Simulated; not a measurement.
**Preparing ScOF (P2_1/c) as a host crystal**

Before any defect goes in: ScOF (P2_1/c) at rest, and how it screens a charge.

Calculated with an electronic-structure code; plane-wave PAW DFT, LDA; relaxation of the host's cell and atoms; PAW set soft_1, in the first sound run; inputs show where later runs differ.

Most raw output is cut from this account.

## 1. The starting structure

It takes space group P2_1/c (No. 14, monoclinic). Conventional cell: a = 5.184 Å, b = 5.156 Å, c = 5.250 Å, α = 90.00°, β = 99.86°, γ = 90.00°. Nearest to Sc lie 4 O at 2.07 to 2.14 Å and 3 F at 2.14 to 2.28 Å. O has 4 Sc at 2.07 to 2.14 Å nearest. F has 3 Sc at 2.14 to 2.28 Å nearest. Farther neighbours and most contacts between anions are not listed.

## 2. Host cell relaxation

Cell and atoms are relaxed together, until forces and stress fall under their thresholds.

cell/input.yaml reads:

```yaml
crystal:
  lattice:
    - [5.1842765, 0.0, 0.0]
    - [0.0, 5.1559509, 0.0]
    - [-0.898973, 0.0, 5.1720209]
  atoms:
    - { symbol: Sc, position: [0.69218549, 0.47249164, 0.28775489] }
    - { symbol: Sc, position: [0.30781451, 0.97249164, 0.21224511] }
    - { symbol: Sc, position: [0.30781451, 0.52750836, 0.71224511] }
    - { symbol: Sc, position: [0.69218549, 0.02750836, 0.78775489] }
    - { symbol: O, position: [0.54410088, 0.74629338, 0.0121575] }
    - { symbol: O, position: [0.45589912, 0.24629338, 0.4878425] }
    - { symbol: O, position: [0.45589912, 0.25370662, 0.9878425] }
    - { symbol: O, position: [0.54410088, 0.75370662, 0.5121575] }
    - { symbol: F, position: [0.94311019, 0.32531447, 0.65783167] }
    - { symbol: F, position: [0.05688981, 0.82531447, 0.84216833] }
    - { symbol: F, position: [0.05688981, 0.67468553, 0.34216833] }
    - { symbol: F, position: [0.94311019, 0.17468553, 0.15783167] }
basis:
  ecutwfc: 420
  xc_grid: 2
hamiltonian:
  xc: lda
  pseudopotentials: { kind: paw, paw: { folder: soft_1 }, xc_functional: pbe }
kpoints:
  mp_grid: { grid: [6, 6, 6] }
scf:
  occupations: { method: fixed }
  max_iter: 100
relax:
  f_tol: 0.005
  max_steps: 60
  cell: {}
output:
  forces: true
  stress: true
checkpoint:
  write: "../cell.run"
  compress: false
  write_wavefunctions: false
  write_every: 100000
```

Command:

```sh
$ dft run input.yaml --threads 4 --pin off --max-ram 15073MiB --backend cpu --events-out ev --progress --plain --runs-dir out
```

Wall time 65 s (4 threads of Intel Xeon Platinum 8175M at 2.50GHz (Skylake/Cascade Lake), shared host); peak memory 0.88 GiB; 4 min of CPU time.

Relaxation path:

| step | energy less that of the first step (eV) | largest force component (eV/Å) | pressure (GPa) | volume (Å³) |
| --- | --- | --- | --- | --- |
| 1 | 0.0000 | 0.1382 | -8.75 | 138.25 |
| 2 | -0.2148 | 0.0298 | -1.75 | 132.46 |
| 3 | -0.2276 | 0.0185 | 0.16 | 131.05 |
| 4 | -0.2275 | 0.0134 | 0.03 | 131.13 |
| 5 | -0.2275 | 0.0026 | 0.00 | 131.17 |
| 6 | -0.2081 | 0.0030 | -0.29 | 131.17 |
| 7 | -0.2091 | 0.0014 | 0.00 | 130.95 |
| 8* | -0.2083 | 0.0014 | -0.01 | 130.95 |

Relaxation steps marked * repeat the geometry before them on a plane-wave basis chosen anew for their cell, so energy and pressure can jump there. The log counts 2 steps on a newly chosen plane-wave basis, not all of them marked here; energy and pressure can jump at such steps.

The run keeps the 4 symmetry operations that it works with, so distortions that break them were not tested.

| cell as run | before | after | change |
| --- | --- | --- | --- |
| a (Å) | 5.184 | 5.091 | -1.8 % |
| b (Å) | 5.156 | 5.066 | -1.7 % |
| c (Å) | 5.250 | 5.156 | -1.8 % |
| β (°) | 99.86 | 100.11 | +0.3 % |
| volume (Å³/atom) | 11.52 | 10.91 | -5.3 % |

This step gave:

```
pressure : -0.01177 GPa
```

The relaxation ends with a largest force component of 0.0014 eV/Å and a pressure of -0.01 GPa.

## 3. Dielectric tensors of the host

The response to a uniform electric field gives the electronic dielectric tensor.

This step: plane-wave PAW DFPT, PBEsol; dielectric tensors, Born charges and zone-centre modes of the host; PAW set soft_1.

eps/input.yaml reads:

```yaml
crystal:
  lattice:
    - [5.0914043642, 0.0, -0.0113234788]
    - [0.0, 5.0664242265, 0.0]
    - [-0.8941653333, 0.0, 5.0783432806]
  atoms:
    - { symbol: Sc, position: [0.692512631, 0.4708253463, 0.28819924] }
    - { symbol: Sc, position: [0.307487369, 0.9708253463, 0.21180076] }
    - { symbol: Sc, position: [0.307487369, 0.5291746537, 0.71180076] }
    - { symbol: Sc, position: [0.692512631, 0.0291746537, 0.78819924] }
    - { symbol: O, position: [0.5451607604, 0.7462720139, 0.0119058359] }
    - { symbol: O, position: [0.4548392396, 0.2462720139, 0.4880941641] }
    - { symbol: O, position: [0.4548392396, 0.2537279861, 0.9880941641] }
    - { symbol: O, position: [0.5451607604, 0.7537279861, 0.5119058359] }
    - { symbol: F, position: [0.9428605254, 0.3257282114, 0.6573961634] }
    - { symbol: F, position: [0.0571394746, 0.8257282114, 0.8426038366] }
    - { symbol: F, position: [0.0571394746, 0.6742717886, 0.3426038366] }
    - { symbol: F, position: [0.9428605254, 0.1742717886, 0.1573961634] }
basis:
  ecutwfc: 420
hamiltonian:
  xc: pbesol
  pseudopotentials: { kind: paw, paw: { folder: soft_1 }, xc_functional: pbe }
kpoints:
  mp_grid: { grid: [5, 5, 5] }
scf:
  occupations: { method: fixed }
  max_iter: 100
phonons:
  method: dfpt
  dielectric: true
  rigid_motions: translations
```

Run time: 3.7 min. Hardware: 4 threads; peak memory 2.4 GiB.

Electronic dielectric tensor:

```
 3.35  0.00 -0.09
 0.00  4.07  0.00
-0.09  0.00  3.97
```

Static dielectric tensor:

```
 8.55  0.00 -0.76
 0.00 13.84  0.00
-0.76  0.00 12.78
```

The principal values of the electronic dielectric tensor are 3.34, 3.98 and 4.07. The principal values of the static dielectric tensor are 8.42, 12.91 and 13.84.

## 4. Primitive cell on a dense mesh

A dense mesh gives the host's converged energy, against which the supercell's sampling is tested.

This step: plane-wave PAW DFT, LDA; single point of the host's primitive cell on a dense mesh; PAW set soft_1.

dense/input.yaml, as its differences from eps/input.yaml of step 3:

```diff
@@ -20,13 +20,10 @@
   ecutwfc: 420
+  xc_grid: 2
 hamiltonian:
-  xc: pbesol
+  xc: lda
   pseudopotentials: { kind: paw, paw: { folder: soft_1 }, xc_functional: pbe }
 kpoints:
-  mp_grid: { grid: [5, 5, 5] }
+  mp_grid: { grid: [6, 6, 6] }
 scf:
-  occupations: { method: fixed }
-  max_iter: 100
-phonons:
-  method: dfpt
-  dielectric: true
-  rigid_motions: translations
+  occupations: { method: fermi_dirac, width: 0.01 }
+  max_iter: 80
```

Wall time 11 s (4 threads); peak memory 0.82 GiB; 42 s of CPU time.

## 5. Self-consistent run

This step: plane-wave PAW DFT, LDA; single point of the defect-free supercell, a test of its k-points; PAW set soft_1.

System of this step: ScOF (P2_1/c). Symmetry: P2_1/c, No. 14, monoclinic system. The conventional cell has a = 5.091 Å, b = 5.066 Å, c = 5.156 Å, α = 90.00°, β = 100.11°, γ = 90.00°. Sc has 4 O at 2.04 to 2.10 Å and 3 F at 2.10 to 2.22 Å nearest. O has 4 Sc at 2.04 to 2.10 Å nearest. Nearest to F lie 3 Sc at 2.10 to 2.22 Å. Farther neighbours and most contacts between anions are not listed.

pristine.sampling/input.yaml reads:

```yaml
crystal:
  lattice:
    - [-0.8941653333, 5.0664242265, 5.0783432806]
    - [4.1972390309, 0.0, 5.0670198018]
    - [5.0914043642, 5.0664242265, -0.0113234788]
  atoms:
    - { symbol: Sc, position: [0.0332559776, 0.2549432623, 0.4375693687] }
    - { symbol: Sc, position: [0.5332559776, 0.7549432623, 0.9375693687] }
    - { symbol: Sc, position: [0.4375693687, 0.7742313914, 0.5332559776] }
    - { symbol: Sc, position: [0.9375693687, 0.2742313914, 0.0332559776] }
    - { symbol: Sc, position: [0.4667440224, 0.2450567377, 0.0624306313] }
    - { symbol: Sc, position: [0.9667440224, 0.7450567377, 0.5624306313] }
    - { symbol: Sc, position: [0.0624306313, 0.7257686086, 0.9667440224] }
    - { symbol: Sc, position: [0.5624306313, 0.2257686086, 0.4667440224] }
    - { symbol: O, position: [0.1065085447, 0.9053972912, 0.6397634692] }
    - { symbol: O, position: [0.6065085447, 0.4053972912, 0.1397634692] }
    - { symbol: O, position: [0.1397634692, 0.3483306949, 0.1065085447] }
    - { symbol: O, position: [0.6397634692, 0.8483306949, 0.6065085447] }
    - { symbol: O, position: [0.3934914553, 0.5946027088, 0.8602365308] }
    - { symbol: O, position: [0.8934914553, 0.0946027088, 0.3602365308] }
    - { symbol: O, position: [0.3602365308, 0.1516693051, 0.3934914553] }
    - { symbol: O, position: [0.8602365308, 0.6516693051, 0.8934914553] }
    - { symbol: F, position: [0.0201319247, 0.6372642387, 0.3055962867] }
    - { symbol: F, position: [0.5201319247, 0.1372642387, 0.8055962867] }
    - { symbol: F, position: [0.3055962867, 0.5370075499, 0.5201319247] }
    - { symbol: F, position: [0.8055962867, 0.0370075499, 0.0201319247] }
    - { symbol: F, position: [0.4798680753, 0.8627357613, 0.1944037133] }
    - { symbol: F, position: [0.9798680753, 0.3627357613, 0.6944037133] }
    - { symbol: F, position: [0.1944037133, 0.9629924501, 0.9798680753] }
    - { symbol: F, position: [0.6944037133, 0.4629924501, 0.4798680753] }
basis:
  ecutwfc: 420
  xc_grid: 2
hamiltonian:
  xc: lda
  pseudopotentials: { kind: paw, paw: { folder: soft_1 }, xc_functional: pbe }
kpoints:
  mp_grid: { grid: [1, 1, 1], shift: [0.25, 0.25, 0.25] }
scf:
  occupations: { method: fermi_dirac, width: 0.01 }
  max_iter: 80
```

It took 1.3 s on 4 threads; peak memory 0.54 GiB.

This step gave:

```yaml
energy_over_dense_mesh: 0.006812 eV/atom
```

## 6. Defect free supercell relaxed from its symmetric sites

This cell, the one that will hold the defects, is built from the relaxed host. Its coarser k-points can move the atoms a little, so it is relaxed from the symmetric sites, as the reference for the test of stability.

This step: plane-wave PAW DFT, LDA; relaxation of the defect-free supercell from its symmetric sites; PAW set soft_1.

pristine.symmetric/input.yaml, as its differences from pristine.sampling/input.yaml of step 5:

```diff
@@ -41 +41,12 @@
   max_iter: 80
+output:
+  forces: true
+relax:
+  f_tol: 0.01
+  max_steps: 60
+  escape_saddle: false
+checkpoint:
+  write: "../pristine.symmetric.run"
+  compress: false
+  write_wavefunctions: false
+  write_every: 100000
```

Wall time 6.3 s (4 threads); peak memory 0.56 GiB.

Relaxation path:

| step | energy less that of the first step (eV) | largest force component (eV/Å) |
| --- | --- | --- |
| 1 | 0.0000 | 0.1038 |
| 2 | -0.0107 | 0.0544 |
| 3 | -0.0272 | 0.0394 |
| 4 | -0.0285 | 0.0260 |
| 5 | -0.0284 | 0.0336 |
| 6 | -0.0285 | 0.0260 |
| 7 | -0.0284 | 0.0336 |
| 8 | -0.0289 | 0.0071 |

Relaxation steps 5, 7 were tried and not accepted.

Forces are held to the 4 operations that the run works with; a distortion that breaks them can't arise in this run.

The atoms that moved most (Å):

| atom | dx | dy | dz | length |
| --- | --- | --- | --- | --- |
| F23 | -0.033 | -0.059 | 0.064 | 0.093 |
| F19 | 0.033 | 0.059 | -0.064 | 0.093 |
| F24 | -0.033 | -0.059 | 0.064 | 0.093 |
| F20 | 0.033 | 0.059 | -0.064 | 0.093 |
| F22 | 0.032 | -0.062 | -0.058 | 0.091 |
| F17 | -0.032 | 0.062 | 0.058 | 0.091 |
| F18 | -0.032 | 0.062 | 0.058 | 0.091 |
| F21 | 0.032 | -0.062 | -0.058 | 0.091 |

Final coordinates:

```xyz
24
Lattice="-0.8942 5.0664 5.0783 4.1972 0.0000 5.0670 5.0914 5.0664 -0.0113" Properties=species:S:1:pos:R:3 pbc="T T T"
Sc    3.2661    2.3838    1.4520
Sc    7.4634    7.4502    6.5190
Sc    5.5770    4.9134    6.1403
Sc    0.4856    4.9134    6.1516
Sc    0.9311    2.6827    3.6150
Sc    5.1283    7.7491    8.6821
Sc    7.9089    5.2195    3.9824
Sc    2.8175    5.2195    3.9938
O     6.9695    3.7776    5.1236
O     1.8781    3.7776    5.1349
O     1.8845    1.2447    2.4731
O     6.0817    6.3112    7.5401
O     6.5164    6.3553    4.9991
O     1.4250    6.3553    5.0105
O     2.3128    3.8217    2.5940
O     6.5100    8.8881    7.6610
F     4.1809    1.7127    3.3858
F     4.1809    6.7791    3.3858
F     4.6618    4.2424    4.2032
F    -0.4296    4.2424    4.2145
F     4.2136    3.3537    6.7483
F     4.2136    8.4202    6.7483
F     8.8241    5.8904    5.9195
F     3.7327    5.8904    5.9308
```

The relaxation ends 1.2 meV an atom lower, with a largest force component of 0.0071 eV/Å.

## 7. Defect free supercell relaxed from displaced atoms

This step: plane-wave PAW DFT, LDA; relaxation of the defect-free supercell from random displacements, a test of the host's stability; PAW set soft_1.

pristine.rattled/input.yaml, as its differences from pristine.symmetric/input.yaml of step 6:

```diff
@@ -45,6 +45,6 @@
   f_tol: 0.01
-  max_steps: 60
-  escape_saddle: false
+  max_steps: 120
+  random_displacement: { amplitude: 0.08, seed: 2918 }
 checkpoint:
-  write: "../pristine.symmetric.run"
+  write: "../pristine.rattled.run"
   compress: false
```

Elapsed: 8.5 s, on 4 threads; peak memory 0.53 GiB; 28 s of CPU time.

Relaxation path:

| step | energy less that of the first step (eV) | largest force component (eV/Å) |
| --- | --- | --- |
| 1 | 0.0000 | 1.5838 |
| 2 | -0.5458 | 0.7836 |
| 3 | -0.8457 | 0.1277 |
| 4 | -0.8537 | 0.0738 |
| 5 | -0.8606 | 0.0110 |
| 6 | -0.8599 | 0.0327 |
| 7 | -0.8607 | 0.0059 |

Relaxation step 6 was tried and not accepted.

The atoms that moved most (Å, from the sites as typed, ahead of the random displacement, the mean shift of all atoms taken out):

| atom | dx | dy | dz | length |
| --- | --- | --- | --- | --- |
| F19 | 0.033 | 0.058 | -0.063 | 0.092 |
| F20 | 0.033 | 0.058 | -0.063 | 0.092 |
| F23 | -0.033 | -0.058 | 0.063 | 0.092 |
| F24 | -0.033 | -0.058 | 0.063 | 0.092 |
| F17 | -0.031 | 0.061 | 0.057 | 0.089 |
| F18 | -0.031 | 0.061 | 0.057 | 0.089 |
| F21 | 0.031 | -0.061 | -0.057 | 0.089 |
| F22 | 0.031 | -0.061 | -0.057 | 0.089 |

Final coordinates:

```xyz
24
Lattice="-0.8942 5.0664 5.0783 4.1972 0.0000 5.0670 5.0914 5.0664 -0.0113" Properties=species:S:1:pos:R:3 pbc="T T T"
Sc    3.2511    2.3907    1.4455
Sc    7.4485    7.4570    6.5125
Sc    5.5624    4.9203    6.1339
Sc    0.4709    4.9202    6.1453
Sc    0.9167    2.6896    3.6085
Sc    5.1138    7.7562    8.6756
Sc    7.8939    5.2264    3.9757
Sc    2.8027    5.2264    3.9871
O     6.9544    3.7848    5.1171
O     1.8631    3.7849    5.1284
O     1.8701    1.2516    2.4665
O     6.0674    6.3181    7.5336
O     6.5021    6.3619    4.9926
O     1.4105    6.3618    5.0038
O     2.2976    3.8286    2.5874
O     6.4948    8.8950    7.6544
F     4.1671    1.7183    3.3786
F     4.1671    6.7849    3.3784
F     4.6469    4.2488    4.1977
F    -0.4446    4.2487    4.2090
F     4.1979    3.3621    6.7423
F     4.1978    8.4285    6.7424
F     8.8096    5.8980    5.9118
F     3.7182    5.8982    5.9232
```

The relaxation ends 36 meV an atom lower than the displaced start, with a largest force component of 0.0059 eV/Å.

## 8. Results

| Item | Value |
| --- | --- |
| primitive cell vectors, lengths | 5.091, 5.066, 5.156 Å |
| electronic dielectric constant | principal values (3.34, 3.98, 4.07) |
| static dielectric constant | principal values (8.42, 12.91, 13.84) |
| gap on the k-mesh of the response run (PBEsol) | 4.68 eV |
| supercell relaxed in its symmetry less the displaced and relaxed one | 0.000 eV |
| energy an atom at one point at (¼, ¼, ¼) less that on the dense mesh | 0.007 eV |

Step 6: First to last step the energy falls by 0.029 eV; the largest move, 0.09 Å, is that of F23 and 3 other atoms alike. Step 7: The energy fell by 0.861 eV from the randomly displaced start; against the sites as typed, F19 ends farthest off, by 0.09 Å, once the mean shift is taken out. The displaced cell ends within 0.01 eV of the symmetric one relaxed in its symmetry, so no lower structure shows in this supercell. The k-mesh can miss the band edges, so this gap is an upper bound at this level. All at zero temperature.

[Logs are printed without paths, hosts, clocks, repeated set-up lines and the standing remarks that a program may print on its own settings, such as how far it seeks lower states.]

[Hosts, paths, dates, database ids (printed as entryN), source tags and the programs' standing remarks are cut or masked in the printed files.]

[Runs of the host that timed out are not shown.]

[For some hosts the program warned that the k-mesh of the response run may be too coarse for force constants and the static dielectric constant; such warnings are not always shown.]
